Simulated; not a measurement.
# The substitutional impurity Cu_Ca in CaO (Fm-3m) at charge +1

How does the lattice of CaO (Fm-3m) respond to Cu_Ca at charge +1, and which states lie at the filling edge? The model is a cell of 54 host atoms with 1 Ca taken out and 1 Cu put in.

Calculated with an electronic-structure code; plane-wave PAW DFT, r2SCAN; relaxation and single points of a defect supercell at fixed charge in a uniform background.

### Step 1. Set-up

The cell holds 54 atoms: 26 Ca, 27 O and 1 Cu. Cell: a = 10.173 Å, b = 10.173 Å, c = 10.173 Å, α = 60.0°, β = 60.0°, γ = 60.0°. It derives from CaO (space group Fm-3m). Nearest the centre at fractional (0.667, 0.667, 0.333): Cu51 at 0.00 Å, O28 at 2.40 Å, O44 at 2.40 Å, O32 at 2.40 Å, O34 at 2.40 Å, O46 at 2.40 Å, O50 at 2.40 Å, Ca21 at 3.39 Å. The cell carries charge +1.

Screening for the image-charge correction: ε∞ = 3.85, ε0 = 16.67, computed on the host (DFPT, PBEsol, on the r2SCAN cell), and a cell off the functional's own equilibrium shifts the ionic part.

The cell's shortest repeat is 10.2 Å.

The total moment is held at 2 μB.

### Step 2. Geometry, r2SCAN

Random displacements of about 0.05 Å break the site symmetry at the start, so that the relaxation can reach a distorted minimum if there is one. Forces are taken at one point at (¼, ¼, ¼). The cell holds 1 electron fewer than the neutral one, with a uniform background that keeps it neutral on the whole. The moment is locked at 2 μB to get this spin state; other moments, where tried, are runs of their own.

File qp1_M2.relax/input.yaml:

```yaml
crystal:
  lattice:
    - [0.0, 7.19307716, 7.19307716]
    - [7.19307716, 0.0, 7.19307716]
    - [7.19307716, 7.19307716, 0.0]
  atoms:
    - { symbol: Ca, position: [0.0, 0.0, 0.0] }
    - { symbol: O, position: [0.16666667, 0.16666667, 0.16666667] }
    - { symbol: Ca, position: [0.0, 0.0, 0.33333333] }
    - { symbol: O, position: [0.16666667, 0.16666667, 0.5] }
    - { symbol: Ca, position: [0.0, 0.0, 0.66666667] }
    - { symbol: O, position: [0.16666667, 0.16666667, 0.83333333] }
    - { symbol: Ca, position: [0.0, 0.33333333, 0.0] }
    - { symbol: O, position: [0.16666667, 0.5, 0.16666667] }
    - { symbol: Ca, position: [0.0, 0.33333333, 0.33333333] }
    - { symbol: O, position: [0.16666667, 0.5, 0.5] }
    - { symbol: Ca, position: [0.0, 0.33333333, 0.66666667] }
    - { symbol: O, position: [0.16666667, 0.5, 0.83333333] }
    - { symbol: Ca, position: [0.0, 0.66666667, 0.0] }
    - { symbol: O, position: [0.16666667, 0.83333333, 0.16666667] }
    - { symbol: Ca, position: [0.0, 0.66666667, 0.33333333] }
    - { symbol: O, position: [0.16666667, 0.83333333, 0.5] }
    - { symbol: Ca, position: [0.0, 0.66666667, 0.66666667] }
    - { symbol: O, position: [0.16666667, 0.83333333, 0.83333333] }
    - { symbol: Ca, position: [0.33333333, 0.0, 0.0] }
    - { symbol: O, position: [0.5, 0.16666667, 0.16666667] }
    - { symbol: Ca, position: [0.33333333, 0.0, 0.33333333] }
    - { symbol: O, position: [0.5, 0.16666667, 0.5] }
    - { symbol: Ca, position: [0.33333333, 0.0, 0.66666667] }
    - { symbol: O, position: [0.5, 0.16666667, 0.83333333] }
    - { symbol: Ca, position: [0.33333333, 0.33333333, 0.0] }
    - { symbol: O, position: [0.5, 0.5, 0.16666667] }
    - { symbol: Ca, position: [0.33333333, 0.33333333, 0.33333333] }
    - { symbol: O, position: [0.5, 0.5, 0.5] }
    - { symbol: Ca, position: [0.33333333, 0.33333333, 0.66666667] }
    - { symbol: O, position: [0.5, 0.5, 0.83333333] }
    - { symbol: Ca, position: [0.33333333, 0.66666667, 0.0] }
    - { symbol: O, position: [0.5, 0.83333333, 0.16666667] }
    - { symbol: Ca, position: [0.33333333, 0.66666667, 0.33333333] }
    - { symbol: O, position: [0.5, 0.83333333, 0.5] }
    - { symbol: Ca, position: [0.33333333, 0.66666667, 0.66666667] }
    - { symbol: O, position: [0.5, 0.83333333, 0.83333333] }
    - { symbol: Ca, position: [0.66666667, 0.0, 0.0] }
    - { symbol: O, position: [0.83333333, 0.16666667, 0.16666667] }
    - { symbol: Ca, position: [0.66666667, 0.0, 0.33333333] }
    - { symbol: O, position: [0.83333333, 0.16666667, 0.5] }
    - { symbol: Ca, position: [0.66666667, 0.0, 0.66666667] }
    - { symbol: O, position: [0.83333333, 0.16666667, 0.83333333] }
    - { symbol: Ca, position: [0.66666667, 0.33333333, 0.0] }
    - { symbol: O, position: [0.83333333, 0.5, 0.16666667] }
    - { symbol: Ca, position: [0.66666667, 0.33333333, 0.33333333] }
    - { symbol: O, position: [0.83333333, 0.5, 0.5] }
    - { symbol: Ca, position: [0.66666667, 0.33333333, 0.66666667] }
    - { symbol: O, position: [0.83333333, 0.5, 0.83333333] }
    - { symbol: Ca, position: [0.66666667, 0.66666667, 0.0] }
    - { symbol: O, position: [0.83333333, 0.83333333, 0.16666667] }
    - { symbol: Cu, position: [0.66666667, 0.66666667, 0.33333333], spin: 2.0 }
    - { symbol: O, position: [0.83333333, 0.83333333, 0.5] }
    - { symbol: Ca, position: [0.66666667, 0.66666667, 0.66666667] }
    - { symbol: O, position: [0.83333333, 0.83333333, 0.83333333] }
  host:
    repeats: [3, 3, 3]
    atoms:
      - { symbol: Ca, position: [0.0, 0.0, 0.0] }
      - { symbol: O, position: [0.5, 0.5, 0.5] }
total_charge: 1
basis:
  ecutwfc: 500
  xc_grid: 2
hamiltonian:
  xc: r2scan
  pseudopotentials: { kind: paw, paw: { folder: soft_1 } }
kpoints:
  mp_grid: { grid: [1, 1, 1], shift: [0.25, 0.25, 0.25] }
magnetization:
  spin_polarized: true
  initial_magnetization: 2
  spin_locking: { lock_magnetization: hard }
scf:
  occupations: { method: fixed }
  max_iter: 100
output:
  forces: true
  charged_corrections:
    epsilon: 3.85
    static_epsilon: 16.67
    defect_position: [0.666667, 0.666667, 0.333333]
relax:
  f_tol: 0.02
  max_steps: 80
  random_displacement: { amplitude: 0.05, seed: 3160 }
checkpoint:
  write: "../qp1_M2.relax.run"
  compress: false
  write_wavefunctions: true
  write_every: 100000
```

The run is started by

```console
dft run input.yaml --threads 8 --pin off --max-ram 15073MiB --backend cpu --events-out ev --progress --plain --runs-dir out
```

Numbers of over 12 decimals in the logs are rounded to 6 here.

Output:

```text
[... repeated set-up lines and file paths are left out, and long positions are rounded to six places ...]
Warning: This run holds its total moment fixed (magnetization.spin_locking.lock_magnetization: hard) and mixes its density by anderson or broyden (scf.mixing.algorithm, typed or taken by auto). [...]
Engine: dft, aarch64-unknown-linux-gnu
Pseudopotentials: kind: paw
Pseudopotential: Ca, paw, valence charge 10, recommended cutoff 500 eV (meta_gga), soft_1/Ca.paw
Pseudopotential: O, paw, valence charge 6, recommended cutoff 500 eV (meta_gga), soft_1/O.paw
Pseudopotential: Cu, paw, valence charge 19, recommended cutoff 500 eV (meta_gga), soft_1/Cu.paw
Functional definition: r2SCAN
  parameter k0 = 0.174
  parameter k1 = 0.065
  parameter a1 = 4.9479
  exchange = r2scan_x(k0 = k0, k1 = k1, a1 = a1)
  correlation = r2scan_c
Crystal: 54 atoms, lattice volume = 744.345 Å³
Basis set: ecut = 500 eV, 18883 PW (Γ), exchange–correlation on 150×150×150 points (8 copies of the dense FFT grid, shifted against one another)
Bands: 275, of which v1, the nominal top of the filled ones, is band 220 counted from 1 (219 counted from 0)
Symmetry: 1 space group operations
k-points: 1
Non-local potential: Ca, projectors of the file, l = 0: 3, l = 1: 2, l = 2: 2
Non-local potential: O, projectors of the file, l = 0: 2, l = 1: 2, l = 2: 1
Non-local potential: Cu, projectors of the file, l = 0: 3, l = 1: 2, l = 2: 3, l = 3: 1
PAW form: soft (Blöchl's): semilocal exchange-correlation on the pseudo side does not see the compensation charge
PAW frozen core: Ca, regenerated for the run's functional (the file was generated under x = pbe(κ = 0.804, μ = 0.219515), c = pbe(β = 0.066725))
PAW frozen core: O, regenerated for the run's functional (the file was generated under x = pbe(κ = 0.804, μ = 0.219515), c = pbe(β = 0.066725))
PAW frozen core: Cu, regenerated for the run's functional (the file was generated under x = pbe(κ = 0.804, μ = 0.219515), c = pbe(β = 0.066725))
PAW one-centre angular grid: Ca, 302 points (default); XC on 160 Gauss nodes
PAW one-centre angular grid: O, 302 points (default); XC on 160 Gauss nodes
PAW one-centre angular grid: Cu, 590 points (default); XC on 160 Gauss nodes
Initial density: superposition of atomic densities (chi_scale 0.1, normalization cell, long waves kept (reshape's long-wave potential 0.31 eV rms))
Starting moments: Σ|m| = 2 μB on 1 of 54 sites
Initial wavefunctions: pseudopotential atomic-orbital guess
Functional: x = r2scan, c = r2scan; τ floored in thin density (d = 2e-4 eV/Å³)
SCF iter   1: F=—  HF=-69495.389445 eV  |F-HF|=—  |Δ(HF+E_count)|=         —  Δρ=2.22e-1 (↑2.22e-1 ↓1.50e-1)  dr2=1.24e3  dr2_τ=1.46e0  dr2_m=9.17e0  M=2.000 μB ∫|m|=2.062 μB  β_m=1.20  ethr=3.10e-3  ⟨swp⟩=8.5  Hψ=2938  notcnv=0  defer=100
preconditioner: auto → Resta (q_TF=auto, 2.499 Å⁻¹)  ε∞=3.2  [insulator: Δε(μ)=0.011 eV  Ē_g=17.801 eV  n_scr=180 (ndim 8)  ℏωp=26.5 eV  f_vac=0.000  ε∞_Penn≈3.2]
spin=Collinear: Resta preconditioning applied to the charge; magnetization (m = ρ↑ − ρ↓) channel mixes plain (no charge-response kernel on spin).
SCF iter   2: F=—  HF=-69531.226441 eV  |F-HF|=—  |Δ(HF+E_count)|=    3.58e1  Δρ=9.79e-2 (↑9.79e-2 ↓8.85e-2)  dr2=1.84e2  dr2_τ=2.07e0  dr2_m=3.88e-1  M=2.000 μB ∫|m|=2.154 μB  β_m=1.20  ethr=3.10e-3  ⟨swp⟩=6.5  Hψ=2970  notcnv=0  defer=107  κ⁻¹=1.0e0(r=1)
SCF iter   3: F=—  HF=-69469.843616 eV  |F-HF|=—  |Δ(HF+E_count)|=    6.14e1  Δρ=6.25e-2 (↑6.25e-2 ↓6.02e-2)  dr2=8.13e1  dr2_τ=1.44e-1  dr2_m=3.67e-2  M=2.000 μB ∫|m|=2.203 μB  β_m=1.20  ethr=3.10e-3  ⟨swp⟩=4.5  Hψ=1921  notcnv=0  defer=105  κ⁻¹=2.4e-3(r=2)
SCF iter   4: F=—  HF=-69449.437817 eV  |F-HF|=—  |Δ(HF+E_count)|=    2.04e1  Δρ=2.64e-2 (↑1.83e-2 ↓2.64e-2)  dr2=4.96e0  dr2_τ=1.20e-1  dr2_m=2.51e0  M=2.000 μB ∫|m|=2.602 μB  β_m=1.20  ethr=3.10e-3  ⟨swp⟩=4.5  Hψ=2301  notcnv=0  defer=105  κ⁻¹=1.7e-3(r=3)
SCF iter   5: F=—  HF=-69450.656640 eV  |F-HF|=—  |Δ(HF+E_count)|=    1.22e0  Δρ=1.37e-2 (↑8.89e-3 ↓1.37e-2)  dr2=3.15e0  dr2_τ=4.74e-2  dr2_m=2.75e-1  M=2.000 μB ∫|m|=2.530 μB  β_m=1.20  ethr=1.13e-3  ⟨swp⟩=3.0  Hψ=1053  notcnv=0  defer=104  κ⁻¹=2.6e-4(r=4)
SCF iter   6: F=—  HF=-69450.312962 eV  |F-HF|=—  |Δ(HF+E_count)|=   3.44e-1  Δρ=7.60e-3 (↑6.22e-3 ↓7.60e-3)  dr2=7.07e-1  dr2_τ=1.11e-2  dr2_m=1.61e-1  M=2.000 μB ∫|m|=2.426 μB  β_m=1.20  ethr=7.16e-4  ⟨swp⟩=4.0  Hψ=1040  notcnv=0  defer=104  κ⁻¹=5.2e-5(r=5)
SCF iter   7: F=—  HF=-69450.884417 eV  |F-HF|=—  |Δ(HF+E_count)|=   5.71e-1  Δρ=2.37e-2 (↑3.18e-3 ↓2.37e-2)  dr2=3.84e0  dr2_τ=9.41e-3  dr2_m=8.09e-1  M=2.000 μB ∫|m|=2.511 μB  β_m=1.20  ethr=1.61e-4  ⟨swp⟩=4.5  Hψ=1048  notcnv=0  defer=106  κ⁻¹=3.0e-5(r=6)
SCF iter   8: F=—  HF=-69450.635782 eV  |F-HF|=—  |Δ(HF+E_count)|=   2.49e-1  Δρ=5.23e-3 (↑2.88e-3 ↓5.23e-3)  dr2=3.50e-1  dr2_τ=1.87e-3  dr2_m=1.45e-2  M=2.000 μB ∫|m|=2.442 μB  β_m=1.20  ethr=1.61e-4  ⟨swp⟩=4.0  Hψ=980  notcnv=0  defer=106  κ⁻¹=6.6e-6(r=7)
SCF iter   9: F=—  HF=-69450.711915 eV  |F-HF|=—  |Δ(HF+E_count)|=   7.61e-2  Δρ=6.20e-3 (↑8.46e-4 ↓6.20e-3)  dr2=2.42e-1  dr2_τ=1.03e-3  dr2_m=6.87e-2  M=2.000 μB ∫|m|=2.407 μB  β_m=1.20  ethr=7.95e-5  ⟨swp⟩=4.0  Hψ=1119  notcnv=0  defer=105  κ⁻¹=2.0e-6(r=8)
SCF iter  10: F=—  HF=-69450.689606 eV  |F-HF|=—  |Δ(HF+E_count)|=   2.23e-2  Δρ=1.81e-3 (↑5.46e-4 ↓1.81e-3)  dr2=1.93e-2  dr2_τ=3.39e-4  dr2_m=6.36e-3  M=2.000 μB ∫|m|=2.426 μB  β_m=1.20  ethr=5.50e-5  ⟨swp⟩=3.5  Hψ=902  notcnv=0  defer=106  κ⁻¹=3.2e-5(r=8)
SCF iter  11: F=—  HF=-69450.693739 eV  |F-HF|=—  |Δ(HF+E_count)|=   4.13e-3  Δρ=9.92e-4 (↑4.31e-4 ↓9.92e-4)  dr2=1.02e-2  dr2_τ=6.47e-5  dr2_m=7.59e-4  M=2.000 μB ∫|m|=2.424 μB  β_m=1.20  ethr=4.40e-6  ⟨swp⟩=3.5  Hψ=1037  notcnv=0  defer=106  κ⁻¹=1.1e-5(r=8)
SCF iter  12: F=—  HF=-69450.693576 eV  |F-HF|=—  |Δ(HF+E_count)|=   1.62e-4  Δρ=8.03e-4 (↑1.51e-4 ↓8.03e-4)  dr2=4.45e-3  dr2_τ=2.54e-5  dr2_m=1.21e-3  M=2.000 μB ∫|m|=2.421 μB  β_m=1.20  ethr=2.31e-6  ⟨swp⟩=3.5  Hψ=635  notcnv=0  defer=106  κ⁻¹=2.9e-5(r=8)
SCF iter  13: F=—  HF=-69450.694679 eV  |F-HF|=—  |Δ(HF+E_count)|=   1.10e-3  Δρ=2.40e-4 (↑9.56e-5 ↓2.40e-4)  dr2=6.36e-4  dr2_τ=3.69e-6  dr2_m=7.63e-5  M=2.000 μB ∫|m|=2.424 μB  β_m=1.20  ethr=1.01e-6  ⟨swp⟩=2.5  Hψ=1022  notcnv=0  defer=106  κ⁻¹=5.7e-6(r=8)
SCF iter  14: F=—  HF=-69450.695043 eV  |F-HF|=—  |Δ(HF+E_count)|=   3.64e-4  Δρ=3.39e-4 (↑5.41e-5 ↓3.39e-4)  dr2=9.15e-4  dr2_τ=1.86e-6  dr2_m=1.61e-4  M=2.000 μB ∫|m|=2.424 μB  β_m=1.20  ethr=1.45e-7  ⟨swp⟩=2.5  Hψ=929  notcnv=0  defer=106  κ⁻¹=2.9e-6(r=8)
[...]
SCF 1 converged in 17 iterations: F = -69450.695064 eV  dr2 = 4.23e-6
  greatest PAW one-centre occupation: 1.002 electrons in one spin orbital (limit 2), on the Cu atom at site 50 (counted from 0), in its partial waves of l = 0
relax step   1: F+E_penalty+E_count = -69450.69506380 eV  Δ(F+E_penalty+E_count) = +0.000e0 eV  max|allowed force component| = 1.143e0 eV/Å  Δτ_max = 0.0000 Å  (17 SCF iters, dr2 threshold 1.00e-5 eV, accepted)
[... the SCF cycles and remarks between the steps are left out from here to the last step ...]
relax step   2: F+E_penalty+E_count = -69450.98061619 eV  Δ(F+E_penalty+E_count) = -2.856e-1 eV  max|allowed force component| = 1.326e0 eV/Å  Δτ_max = 0.1955 Å  (9 SCF iters, dr2 threshold 8.16e-5 eV, accepted)
relax step   3: F+E_penalty+E_count = -69451.73895222 eV  Δ(F+E_penalty+E_count) = -7.583e-1 eV  max|allowed force component| = 2.998e-1 eV/Å  Δτ_max = 0.0967 Å  (8 SCF iters, dr2 threshold 1.00e-4 eV, accepted)
relax step   4: F+E_penalty+E_count = -69451.82456672 eV  Δ(F+E_penalty+E_count) = -8.561e-2 eV  max|allowed force component| = 1.001e-1 eV/Å  Δτ_max = 0.0428 Å  (9 SCF iters, dr2 threshold 5.62e-6 eV, accepted)
relax step   5: F+E_penalty+E_count = -69451.84233122 eV  Δ(F+E_penalty+E_count) = -1.776e-2 eV  max|allowed force component| = 7.093e-3 eV/Å  Δτ_max = 0.0357 Å  (10 SCF iters, dr2 threshold 6.27e-7 eV, accepted)
iter 1 solved again at ethr=4.00e-11 eV; its pass at ethr=3.10e-3 eV (dr2=1.76e-7 eV) is discarded
SCF iter   1: F=—  HF=-69451.842331 eV  |F-HF|=—  |Δ(HF+E_count)|=         —  Δρ=4.34e-6 (↑3.83e-6 ↓4.34e-6)  dr2=1.76e-7  dr2_τ=6.72e-9  dr2_m=1.26e-8  M=2.000 μB ∫|m|=2.309 μB  β_m=1.20  ethr=4.00e-11  ⟨swp⟩=1.0  Hψ=1350  notcnv=0  defer=94
SCF iter   2: F=-69451.842331 eV  HF=-69451.842331 eV  |F-HF|=8.53e-8  |Δ(HF+E_count)|=   6.74e-8  Δρ=2.92e-6 (↑2.74e-6 ↓2.92e-6)  dr2=8.65e-8  dr2_τ=3.48e-9  dr2_m=4.62e-9  M=2.000 μB ∫|m|=2.309 μB  ethr=2.27e-11  ⟨swp⟩=1.5  Hψ=1572  notcnv=0
SCF 6 converged in 2 iterations: F = -69451.842331 eV  dr2 = 8.65e-8
relax step   6: F+E_penalty+E_count = -69451.84233126 eV  Δ(F+E_penalty+E_count) = -3.970e-8 eV  max|allowed force component| = 7.081e-3 eV/Å  Δτ_max = 0.0000 Å  (2 SCF iters, accepted)
NSCF: frozen V_eff on 1 k-points
the band table was solved once a step of the walk had ended and its energy, with any forces and stress, was formed, with the checks that follow a solve (2502 applications of the Hamiltonian). They found nothing against the state; [...]
iter 1 solved again at ethr=1.97e-11 eV; its pass at ethr=3.10e-3 eV (dr2=8.66e-8 eV) is discarded
SCF iter   1: F=—  HF=-69451.842331 eV  |F-HF|=—  |Δ(HF+E_count)|=         —  Δρ=2.92e-6 (↑2.74e-6 ↓2.92e-6)  dr2=8.65e-8  dr2_τ=3.48e-9  dr2_m=4.62e-9  M=2.000 μB ∫|m|=2.309 μB  β_m=1.20  ethr=1.97e-11  ⟨swp⟩=1.0  Hψ=1532  notcnv=0
SCF iter   2: F=-69451.842331 eV  HF=-69451.842331 eV  |F-HF|=5.26e-8  |Δ(HF+E_count)|=   4.31e-8  Δρ=2.11e-6 (↑1.97e-6 ↓2.11e-6)  dr2=4.98e-8  dr2_τ=1.86e-9  dr2_m=1.51e-9  M=2.000 μB ∫|m|=2.309 μB  ethr=1.97e-11  ⟨swp⟩=3.0  Hψ=1278  notcnv=0
SCF 7 converged in 2 iterations: F = -69451.842331 eV  dr2 = 4.98e-8
NSCF: frozen V_eff on 1 k-points
the band table was solved once a step of the walk had ended and its energy, with any forces and stress, was formed, with the checks that follow a solve (1777 applications of the Hamiltonian). They found nothing against the state; [...]
SCF converged after 2 iterations
Stability not checked: this state was not tested for a lower state beside it, because the mixer in use, unlike msr1, does not test its closes by its own steps (another_mixer; see scf.mixing.algorithm and scf.lower_state_search)
Magnetization: 2.0000 μB (221.0000 up, 219.0000 down)
Absolute magnetization: 2.3069 μB (∫|ρ↑−ρ↓|, with the PAW one-centre terms)
Spin contamination: 0.0097 ħ² per cell (⟨S²⟩ above its minimum at these occupations)
Per-site moments (μB) at R_I (Å): [(0.0024604, 0.982785), (0.00181271, 0.984932), (-4.170582543986044e-5, 0.989923), [... 51 left out ...]
Free energy (F): -69451.842331 eV
Harris-Foulkes:  -69451.842331 eV  (|F-HF|=5.26e-8)
Internal energy: -69451.842331 eV  (E = F + TS)
E sigma→0 (E₀):  -69451.842331 eV
Fermi energy:    7.337825 (↑ 7.311179, ↓ 7.337825) eV
--- Per-component energies (eV) ---
  E_band       = -3515.903788
  E_kinetic    = 11488.724352
  E_local      = -29975.863847  (includes V_loc(G=0)·N_el)
  E_nonlocal   = 4607.073681
  E_hartree    = 10628.184018
  E_xc         = -5324.139964
  E_vxc        = -7584.372135  (∫ρ·V_xc dr)
  E_paw        = -28908.666344  (= ΣΔE_a)
  E_vpaw       = -3774.610914  (= ΣTr[D̂ρ^β])
  E_aug_tail   = 0.007772  (compensation charges beyond the density's cutoff)
  E_vtau       = 466.765296  (kinetic-family band-sum trace: ∫τ·v_τ [+ j·A + Jᵃ·Aᵃ] dr)
  E_ewald      = -31960.261178
  E_core_change = -6.900821  (= ΣΔE_core)
  E_smearing   = -0.000000  (= −TS)
  E_closure    = -0.000000  (closes the sum)
  E_deformation_potential = 19.089806  (in the stress; not in F)
  Σ components = -69451.842331   (vs F -69451.842331, Δ=0.00e0)
--- Forces (eV/Å), atoms counted from 1 ---
  atom   1  Ca    -0.00111640     0.00121108     0.00448487
  atom   2  O     -0.00051767     0.00219721    -0.00057748
  [... 25 atoms left out ...]
  atom  28  O     -0.00405567    -0.00091409     0.00336743
  [... 3 atoms left out ...]
  atom  32  O     -0.00348612     0.00738026    -0.00062404
  atom  33  Ca    -0.00395270    -0.00129776    -0.00288775
  atom  34  O     -0.00442318     0.00179030     0.00089069
  atom  35  Ca    -0.00023135     0.00003535     0.00218136
  [... 8 atoms left out ...]
  atom  44  O      0.00185036    -0.00158762    -0.00282962
  atom  45  Ca    -0.00088775     0.00025467     0.00071702
  atom  46  O      0.00223846    -0.00268145     0.00092812
  [... 3 atoms left out ...]
  atom  50  O      0.00178108     0.00254039    -0.00316918
  atom  51  Cu    -0.00046092    -0.00163299    -0.00040658
  [... 3 atoms left out ...]
  max |Σ_I F_I| component: 4.14e-2 eV/Å
--- Charged-cell corrections in eV (Makov–Payne, q = +1.000 e, ε = 16.670) ---
  F (periodic)     = -69451.842331  (uncorrected; the corrections below are reported, never added to it)
  E_corr1          = +0.137647  (monopole, q²α_M/2εL)
  F Makov-Payne    = -69451.704684  (F + E_corr1; no measured alignment; for a localised charge, not one spread in a band: unchecked)
  no potential alignment in this run, which stands beside a crystal: run the host's input off dft write-host-input, and read the two finished runs by dft place-levels (neither reads a slab, a wire or a sheet, whose cell leaves a vacuum)
--- Band table (eV) ---
  k-point 0 ↑: bands = ["-110.0877", "-65.8567", "-65.8565", "-65.8434", [... 267 left out ...] "15.7810", "15.7968", "15.7973", "15.8356"]
  k-point 0 ↓: bands = ["-108.4563", "-64.2766", "-64.2759", "-64.2733", [... 267 left out ...] "15.8044", "15.8075", "15.8079", "15.8377"]
--- Relaxed structure (6 steps of the walk, 6 accepted, 0 SCFs on fresh bases) ---
  F+E_penalty+E_count = -69451.84233126 eV   max|allowed force component| = 7.081e-3 eV/Å
  atoms:
    - { symbol: Ca, position: [0.001361, 0.000718, -0.001209] }
    - { symbol: O, position: [0.166953, 0.166395, 0.165168] }
    [... 25 atoms left out ...]
    - { symbol: O, position: [0.513278, 0.512712, 0.486849] }
    [... 3 atoms left out ...]
    - { symbol: O, position: [0.513031, 0.820220, 0.179311] }
    - { symbol: Ca, position: [0.335825, 0.666351, 0.333176] }
    - { symbol: O, position: [0.513345, 0.819983, 0.486866] }
    - { symbol: Ca, position: [0.335791, 0.666297, 0.664395] }
    [... 8 atoms left out ...]
    - { symbol: O, position: [0.820533, 0.512732, 0.179576] }
    - { symbol: Ca, position: [0.666915, 0.335168, 0.333191] }
    - { symbol: O, position: [0.820607, 0.512744, 0.486798] }
    [... 3 atoms left out ...]
    - { symbol: O, position: [0.820596, 0.819966, 0.179604] }
    - { symbol: Cu, position: [0.667049, 0.666254, 0.333302] }
    [... 3 atoms left out ...]
```

The job ended after 2.1 min (8 threads of Arm Neoverse V2, shared host; peak memory 3.4 GiB).

Step by step:

```tsv
step	energy less that of the first step (eV)	largest force component (eV/Å)
1	0.0000	1.1425
2	-0.2856	1.3263
3	-1.0439	0.2998
4	-1.1295	0.1001
5	-1.1473	0.0071
6	-1.1473	0.0071
```

The atoms that moved most (Å, from the sites as typed, ahead of the random displacement, the mean shift of all atoms taken out):

```tsv
atom	dx	dy	dz	length
O44	0.188	0.000	0.000	0.188
O46	0.000	-0.188	0.000	0.188
O50	0.000	0.000	-0.187	0.187
O28	0.000	0.000	0.187	0.187
O34	-0.187	0.000	0.000	0.187
O32	0.000	0.184	0.000	0.184
Ca37	0.000	0.016	-0.016	0.023
Ca13	0.016	0.000	-0.016	0.023
```

The largest force component ends at 0.0071 eV/Å, within the tolerance of 0.02 eV/Å. The energy fell by 1.15 eV, counted from the randomly displaced start.

Neighbours of Cu51 at the end:

```tsv
atom	distance (Å)
O46	2.209
O44	2.210
O50	2.210
O34	2.210
O28	2.211
O32	2.216
Ca47	3.368
Ca9	3.368
Ca13	3.368
Ca53	3.368
Ca15	3.369
Ca39	3.369
Ca35	3.369
Ca37	3.369
Ca21	3.369
Ca45	3.369
```

(Continued in part 2 of 2.)

[Logs are printed without paths, hosts, clocks, repeated set-up lines and the standing remarks that a program may print on its own settings, such as how far it seeks lower states.]

[Hosts, paths, dates, database ids (printed as entryN), source tags and the programs' standing remarks are cut or masked in the printed files.]

[A defect's name tells the site on which it was built; relaxed atoms can leave that site.]

[For some hosts the program warned that the k-mesh of the response run may be too coarse for force constants and the static dielectric constant; such warnings are not shown here.]
